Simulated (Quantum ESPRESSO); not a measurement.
# HfCo: magnetocrystalline anisotropy

Wanted: the anisotropy energy of HfCo and its cost.

Program: Quantum ESPRESSO 7.5. Level of theory: PBE; plane waves with PseudoDojo 0.4.1 SR PBE standard potentials, then spin–orbit coupling on the fully relativistic files of the same set. Results are calculated unless marked as measured.

## Step 1: The structure

It takes space group Pm-3m (No. 221, cubic). Conventional cell: a = 3.164 Å, b = 3.164 Å, c = 3.164 Å, α = 90.00°, β = 90.00°, γ = 90.00°. Nearest to Hf lie 8 Co at 2.74 Å. Nearest to Co lie 8 Hf at 2.74 Å. Farther neighbours are not listed.

The cell comes from the Crystallography Open Database.

## Step 2: Collinear run on scalar-relativistic files

pw.in reads:

```
&CONTROL
  calculation = 'scf'
  prefix = 'pwscf'
  outdir = './tmp'
  pseudo_dir = './pseudo'
  disk_io = 'low'
/
&SYSTEM
  ibrav = 0
  celldm(1) = 8
  nat = 2
  ntyp = 2
  ecutwfc = 72
  nbnd = 22
  occupations = 'smearing'
  smearing = 'fd'
  degauss = 0.00367493
  nspin = 2
  starting_magnetization(1) = 0
  starting_magnetization(2) = 0.1176
/
&ELECTRONS
  conv_thr = 4d-11
  electron_maxstep = 150
  mixing_beta = 0.3
/
ATOMIC_SPECIES
Hf    178.4900 Hf.upf
Co     58.9332 Co.upf
CELL_PARAMETERS alat
   0.7473866822895    0.0000000000000    0.0000000000000
   0.0000000000000    0.7473866822895    0.0000000000000
   0.0000000000000    0.0000000000000    0.7473866822895
ATOMIC_POSITIONS crystal
Hf      0.5000000000    0.5000000000    0.5000000000
Co      0.0000000000    0.0000000000    0.0000000000
K_POINTS automatic
8 8 8 0 0 0
```

The run is started by

```bash
OMP_NUM_THREADS=1 mpirun -n 4 pw.x -nk 4 -in pw.in > pw.out
```

What it wrote:

```text
Program PWSCF v.7.5 starts

     Message from routine setup:
     using ibrav=0 with symmetry is DISCOURAGED, use correct ibrav instead

     K-points division:     npool     =       4
     Subspace diagonalization in iterative solution of the eigenvalue problem:

     G-vector sticks info
     --------------------
     sticks:   dense  smooth     PW     G-vecs:    dense   smooth      PW
     Sum         821     821    241                17557    17557    2945

     Using Slab Decomposition

     bravais-lattice index     =            0
     lattice parameter (alat)  =       8.0000  a.u.
     unit-cell volume          =     213.7500 (a.u.)^3
     number of atoms/cell      =            2
     number of atomic types    =            2
     number of electrons       =        29.00
     number of Kohn-Sham states=           22
     kinetic-energy cutoff     =      72.0000  Ry
     charge density cutoff     =     288.0000  Ry
     scf convergence threshold =      4.0E-11
     mixing beta               =       0.3000
     number of iterations used =            8  plain     mixing
     Exchange-correlation= PBE
                           (   1   4   3   4   0   0   0)

     celldm(1)=   8.000000  celldm(2)=   0.000000  celldm(3)=   0.000000
     celldm(4)=   0.000000  celldm(5)=   0.000000  celldm(6)=   0.000000

     crystal axes: (cart. coord. in units of alat)
               a(1) = (   0.747387   0.000000   0.000000 )
               a(2) = (   0.000000   0.747387   0.000000 )
               a(3) = (   0.000000   0.000000   0.747387 )

     reciprocal axes: (cart. coord. in units 2 pi/alat)
               b(1) = (  1.337995  0.000000  0.000000 )
               b(2) = (  0.000000  1.337995  0.000000 )
               b(3) = (  0.000000  0.000000  1.337995 )

     PseudoPot. # 1 for Hf read from file:
     Hf.upf
     Pseudo is Norm-conserving + core correction, Zval = 12.0
     Generated using ONCVPSP code by D. R. Hamann
     Using radial grid of 1656 points,  8 beta functions with:
                l(1) =   0
                l(2) =   0
                l(3) =   1
                l(4) =   1
                l(5) =   2
                l(6) =   2
                l(7) =   3
                l(8) =   3

     PseudoPot. # 2 for Co read from file:
     Co.upf
     Pseudo is Norm-conserving + core correction, Zval = 17.0
     Generated using ONCVPSP code by D. R. Hamann
     Using radial grid of 1388 points,  6 beta functions with:
                l(1) =   0
                l(2) =   0
                l(3) =   1
                l(4) =   1
                l(5) =   2
                l(6) =   2

     atomic species   valence    mass     pseudopotential
     Hf               12.00   178.49000     Hf( 1.00)
     Co               17.00    58.93320     Co( 1.00)

     Starting magnetic structure
     atomic species   magnetization
     Hf              0.000
     Co              0.118

     48 Sym. Ops., with inversion, found

   Cartesian axes

     site n.     atom                  positions (alat units)
         1        Hf     tau(   1) = (   0.3736933   0.3736933   0.3736933  )
         2        Co     tau(   2) = (   0.0000000   0.0000000   0.0000000  )

     number of k points=    35  Fermi-Dirac smearing, width (Ry)=  0.0037
                       cart. coord. in units 2pi/alat
        k(    1) = (   0.0000000   0.0000000   0.0000000), wk =   0.0019531
        k(    2) = (   0.0000000   0.0000000   0.1672494), wk =   0.0117188
        k(    3) = (   0.0000000   0.0000000   0.3344989), wk =   0.0117188
        k(    4) = (   0.0000000   0.0000000   0.5017483), wk =   0.0117188
        k(    5) = (   0.0000000   0.0000000  -0.6689977), wk =   0.0058594
        [... 30 further k-points ...]

     Dense  grid:    17557 G-vectors     FFT dimensions: (  36,  36,  36)

     Generating pointlists ...
     new r_m :   0.2670 (alat units)  2.1359 (a.u.) for type    1
     new r_m :   0.2670 (alat units)  2.1359 (a.u.) for type    2

     Initial potential from superposition of free atoms

     starting charge      28.9979, renormalised to      29.0000
     Starting wfcs are   20 randomized atomic wfcs +    2 random wfcs

     Self-consistent Calculation

     iteration #  1     ecut=    72.00 Ry     beta= 0.30
     Davidson diagonalization with overlap
     ethr =  1.00E-02,  avg # of iterations =  3.1

     total energy              =    -418.66581783 Ry
     estimated scf accuracy    <       0.79470362 Ry

     total magnetization       =     0.57 Bohr mag/cell
     absolute magnetization    =     0.71 Bohr mag/cell

     iteration #  2     ecut=    72.00 Ry     beta= 0.30
     Davidson diagonalization with overlap
     ethr =  2.74E-03,  avg # of iterations =  1.9

     total energy              =    -418.55245588 Ry
     estimated scf accuracy    <       4.63183271 Ry

     total magnetization       =     1.14 Bohr mag/cell
     absolute magnetization    =     1.67 Bohr mag/cell

     iteration #  3     ecut=    72.00 Ry     beta= 0.30
     Davidson diagonalization with overlap
     ethr =  2.74E-03,  avg # of iterations =  1.8

     total energy              =    -418.92093862 Ry
     estimated scf accuracy    <       0.06621225 Ry

     total magnetization       =     0.85 Bohr mag/cell
     absolute magnetization    =     1.10 Bohr mag/cell

     [... further iterations left out ...]

     iteration # 14     ecut=    72.00 Ry     beta= 0.30
     Davidson diagonalization with overlap
     ethr =  6.20E-11,  avg # of iterations =  2.0

     total energy              =    -418.93440218 Ry
     estimated scf accuracy    <          1.9E-10 Ry

     total magnetization       =     0.91 Bohr mag/cell
     absolute magnetization    =     1.26 Bohr mag/cell

     iteration # 15     ecut=    72.00 Ry     beta= 0.30
     Davidson diagonalization with overlap
     ethr =  6.71E-13,  avg # of iterations =  3.1

     total energy              =    -418.93440218 Ry
     estimated scf accuracy    <          9.1E-11 Ry

     total magnetization       =     0.91 Bohr mag/cell
     absolute magnetization    =     1.26 Bohr mag/cell

     iteration # 16     ecut=    72.00 Ry     beta= 0.30
     Davidson diagonalization with overlap
     ethr =  3.15E-13,  avg # of iterations =  2.8

     total energy              =    -418.93440218 Ry
     estimated scf accuracy    <          5.9E-11 Ry

     total magnetization       =     0.91 Bohr mag/cell
     absolute magnetization    =     1.26 Bohr mag/cell

     iteration # 17     ecut=    72.00 Ry     beta= 0.30
     Davidson diagonalization with overlap
     ethr =  2.04E-13,  avg # of iterations =  2.0

     Magnetic moment per site  (integrated on atomic sphere of radius R)
     atom   1 (R=0.267)  charge=  9.3552  magn= -0.0681
     atom   2 (R=0.267)  charge= 16.1939  magn=  1.0818

     End of self-consistent calculation

     [... lines left out ...]
     the Fermi energy is    17.0732 ev

!    total energy              =    -418.93440218 Ry
     estimated scf accuracy    <          1.5E-12 Ry
     smearing contrib. (-TS)   =      -0.00068505 Ry
     internal energy E=F+TS    =    -418.93371713 Ry

     The total energy is F=E-TS. E is the sum of the following terms:
     one-electron contribution =    -180.21920858 Ry
     hartree contribution      =     106.07049218 Ry
     xc contribution           =     -84.58841822 Ry
     ewald contribution        =    -260.19658251 Ry

     total magnetization       =     0.91 Bohr mag/cell
     absolute magnetization    =     1.26 Bohr mag/cell

     convergence has been achieved in  17 iterations

=------------------------------------------------------------------------------=
   JOB DONE.
=------------------------------------------------------------------------------=
```

The job ended after 23 s (4 MPI ranks of Arm Neoverse V1, shared host; peak memory 0.29 GiB; 90 s of CPU time).

Spin moment in the atom's sphere by atom:

```tsv
atom	spin moment in the atom's sphere (μB)
Hf1	-0.07
Co2	1.08
```

This step gave:

```
smearing term TS       : 0.009321 eV
magnetization          : 0.915 μB
absolute magnetization : 1.255 μB
final state            : ferromagnetic
```

## Step 3: One pass along [001] on 10×10×10

Each pass runs in a folder of its own that holds a copy of a collinear save from that input. The collinear spin density is turned to the axis, and its potential is diagonalised once with spin–orbit coupling on fully relativistic PseudoDojo files; the sums over occupied states, with the smearing term, are then compared.

pass.in reads:

```
&CONTROL
  calculation = 'nscf'
  prefix = 'pwscf'
  outdir = './tmp'
  pseudo_dir = './pseudo_fr'
  disk_io = 'nowf'
/
&SYSTEM
  ibrav = 0
  celldm(1) = 8
  nat = 2
  ntyp = 2
  ecutwfc = 72
  nbnd = 42
  occupations = 'smearing'
  smearing = 'fd'
  degauss = 0.00367493
  noncolin = .true.
  lspinorb = .true.
  lforcet = .true.
  starting_magnetization(1) = 0
  angle1(1) = 0
  angle2(1) = 0
  starting_magnetization(2) = 0.1176
  angle1(2) = 0
  angle2(2) = 0
/
&ELECTRONS
  conv_thr = 4d-11
  electron_maxstep = 150
  mixing_beta = 0.3
  startingpot = 'file'
  startingwfc = 'random'
  diago_thr_init = 1d-09
  diago_full_acc = .true.
/
ATOMIC_SPECIES
Hf    178.4900 Hf.upf
Co     58.9332 Co.upf
CELL_PARAMETERS alat
   0.7473866822895    0.0000000000000    0.0000000000000
   0.0000000000000    0.7473866822895    0.0000000000000
   0.0000000000000    0.0000000000000    0.7473866822895
ATOMIC_POSITIONS crystal
Hf      0.5000000000    0.5000000000    0.5000000000
Co      0.0000000000    0.0000000000    0.0000000000
K_POINTS automatic
10 10 10 0 0 0
```

The run is started by

```bash
OMP_NUM_THREADS=1 mpirun -n 4 pw.x -nk 4 -in pass.in > pass.out
```

What it wrote:

```text
[banner, memory and clock lines left out]
Program PWSCF v.7.5 starts

     Fixed quantization axis for GGA:     0.000000    0.000000    1.000000
     Message from routine setup:
     using ibrav=0 with symmetry is DISCOURAGED, use correct ibrav instead

     bravais-lattice index     =            0
     lattice parameter (alat)  =       8.0000  a.u.
     unit-cell volume          =     213.7500 (a.u.)^3
     number of atoms/cell      =            2
     number of atomic types    =            2
     number of electrons       =        29.00
     number of Kohn-Sham states=           42
     kinetic-energy cutoff     =      72.0000  Ry
     charge density cutoff     =     288.0000  Ry
     Exchange-correlation= PBE
                           (   1   4   3   4   0   0   0)
     Noncollinear calculation with spin-orbit

     [... lines left out ...]
     PseudoPot. # 1 for Hf read from file:
     Hf.upf
     Pseudo is Norm-conserving + core correction, Zval = 12.0

     PseudoPot. # 2 for Co read from file:
     Co.upf
     Pseudo is Norm-conserving + core correction, Zval = 17.0

     atomic species   valence    mass     pseudopotential
     Hf               12.00   178.49000     Hf( 1.00)
     Co               17.00    58.93320     Co( 1.00)

     16 Sym. Ops., with inversion, found

   Cartesian axes

     site n.     atom                  positions (alat units)
         1        Hf     tau(   1) = (   0.3736933   0.3736933   0.3736933  )
         2        Co     tau(   2) = (   0.0000000   0.0000000   0.0000000  )

     number of k points=   126  Fermi-Dirac smearing, width (Ry)=  0.0037

     Number of k-points >= 100: set verbosity='high' to print them.

     Dense  grid:    17557 G-vectors     FFT dimensions: (  36,  36,  36)

     Generating pointlists ...
     new r_m :   0.2670 (alat units)  2.1359 (a.u.) for type    1
     new r_m :   0.2670 (alat units)  2.1359 (a.u.) for type    2
     Message from routine read_rhog:
     some spin components not found

 -----------
Spin angles Theta, Phi (degree) =   0.0000  0.0000
 -----------

     The potential is recalculated from file :
     [... lines left out ...]
     Starting wfcs are random

     Band Structure Calculation
     Davidson diagonalization with overlap

     ethr =  1.00E-09,  avg # of iterations = 42.6

     End of band structure calculation

     Number of k-points >= 100: set verbosity='high' to print the bands.

     the Fermi energy is    17.1098 ev
     (compare with:    17.0732 eV, computed in scf)
```

Elapsed: 1.9 min, on 4 MPI ranks; peak memory 0.29 GiB.

## Step 4: One pass along [111] on 10×10×10

pass.in, as its differences from that of step 3:

```diff
@@ -21,7 +21,7 @@
   starting_magnetization(1) = 0
-  angle1(1) = 0
-  angle2(1) = 0
+  angle1(1) = 54.7356
+  angle2(1) = 45
   starting_magnetization(2) = 0.1176
-  angle1(2) = 0
-  angle2(2) = 0
+  angle1(2) = 54.7356
+  angle2(2) = 45
 /
```

What it wrote:

```text
     [... lines left out ...]
Program PWSCF v.7.5 starts
     [... lines left out ...]
     number of atoms/cell      =            2
     [... lines left out ...]
     number of electrons       =        29.00
     number of Kohn-Sham states=           42
     kinetic-energy cutoff     =      72.0000  Ry
     charge density cutoff     =     288.0000  Ry
     [... lines left out ...]
     Noncollinear calculation with spin-orbit
     [... lines left out ...]
     12 Sym. Ops., with inversion, found
     [... lines left out ...]
     number of k points=   116  Fermi-Dirac smearing, width (Ry)=  0.0037
     [... lines left out ...]
Spin angles Theta, Phi (degree) =  54.7356 45.0000
     [... lines left out ...]
     the Fermi energy is    17.1098 ev
     (compare with:    17.0732 eV, computed in scf)
```

The job ended after 1.7 min (4 MPI ranks; peak memory 0.29 GiB; 6.8 min of CPU time).

## Step 5: One pass along [110] on 10×10×10

pass.in, as its differences from that of step 4:

```diff
@@ -21,6 +21,6 @@
   starting_magnetization(1) = 0
-  angle1(1) = 54.7356
+  angle1(1) = 90
   angle2(1) = 45
   starting_magnetization(2) = 0.1176
-  angle1(2) = 54.7356
+  angle1(2) = 90
   angle2(2) = 45
```

What it wrote:

```text
     [... lines left out ...]
Program PWSCF v.7.5 starts
     [... lines left out ...]
     number of atoms/cell      =            2
     [... lines left out ...]
     number of electrons       =        29.00
     number of Kohn-Sham states=           42
     kinetic-energy cutoff     =      72.0000  Ry
     charge density cutoff     =     288.0000  Ry
     [... lines left out ...]
     Noncollinear calculation with spin-orbit
     [... lines left out ...]
      8 Sym. Ops., with inversion, found
     [... lines left out ...]
     number of k points=   186  Fermi-Dirac smearing, width (Ry)=  0.0037
     [... lines left out ...]
Spin angles Theta, Phi (degree) =  90.0000 45.0000
     [... lines left out ...]
     the Fermi energy is    17.1098 ev
     (compare with:    17.0732 eV, computed in scf)
```

Wall time 2.8 min (4 MPI ranks); peak memory 0.3 GiB; 11 min of CPU time.

## Step 6: The smearing term

The sum of energies times occupations is what pw.x prints as eband (for fewer than 100 k points). With Fermi–Dirac smearing the quantity to compare holds −TS as well, computed here from the energies and weights in the run's XML file (meV a cell, from the first axis, mesh 10×10×10):

```tsv
axis	plain sum	−TS	free energy
[001]	0.0000	0.0000	0.0000
[111]	-0.0088	0.0053	-0.0035
[110]	-0.0065	0.0039	-0.0026
```

(Part 1 of 2 ends here.)

[Logs and program files are shortened in this print: banners, set-up blocks, solver, clock and traceback lines can be left out without a mark of their own.]

[Logs are printed without paths, hosts, clocks, repeated set-up lines and the standing remarks that a program may print on its own settings, such as how far it seeks lower states.]

[Hosts, paths, dates, database ids (printed as entryN), source tags and the programs' standing remarks are cut or masked in the printed files.]

[Where a cell is said to come from a database of computed structures, the database is the Materials Project.]
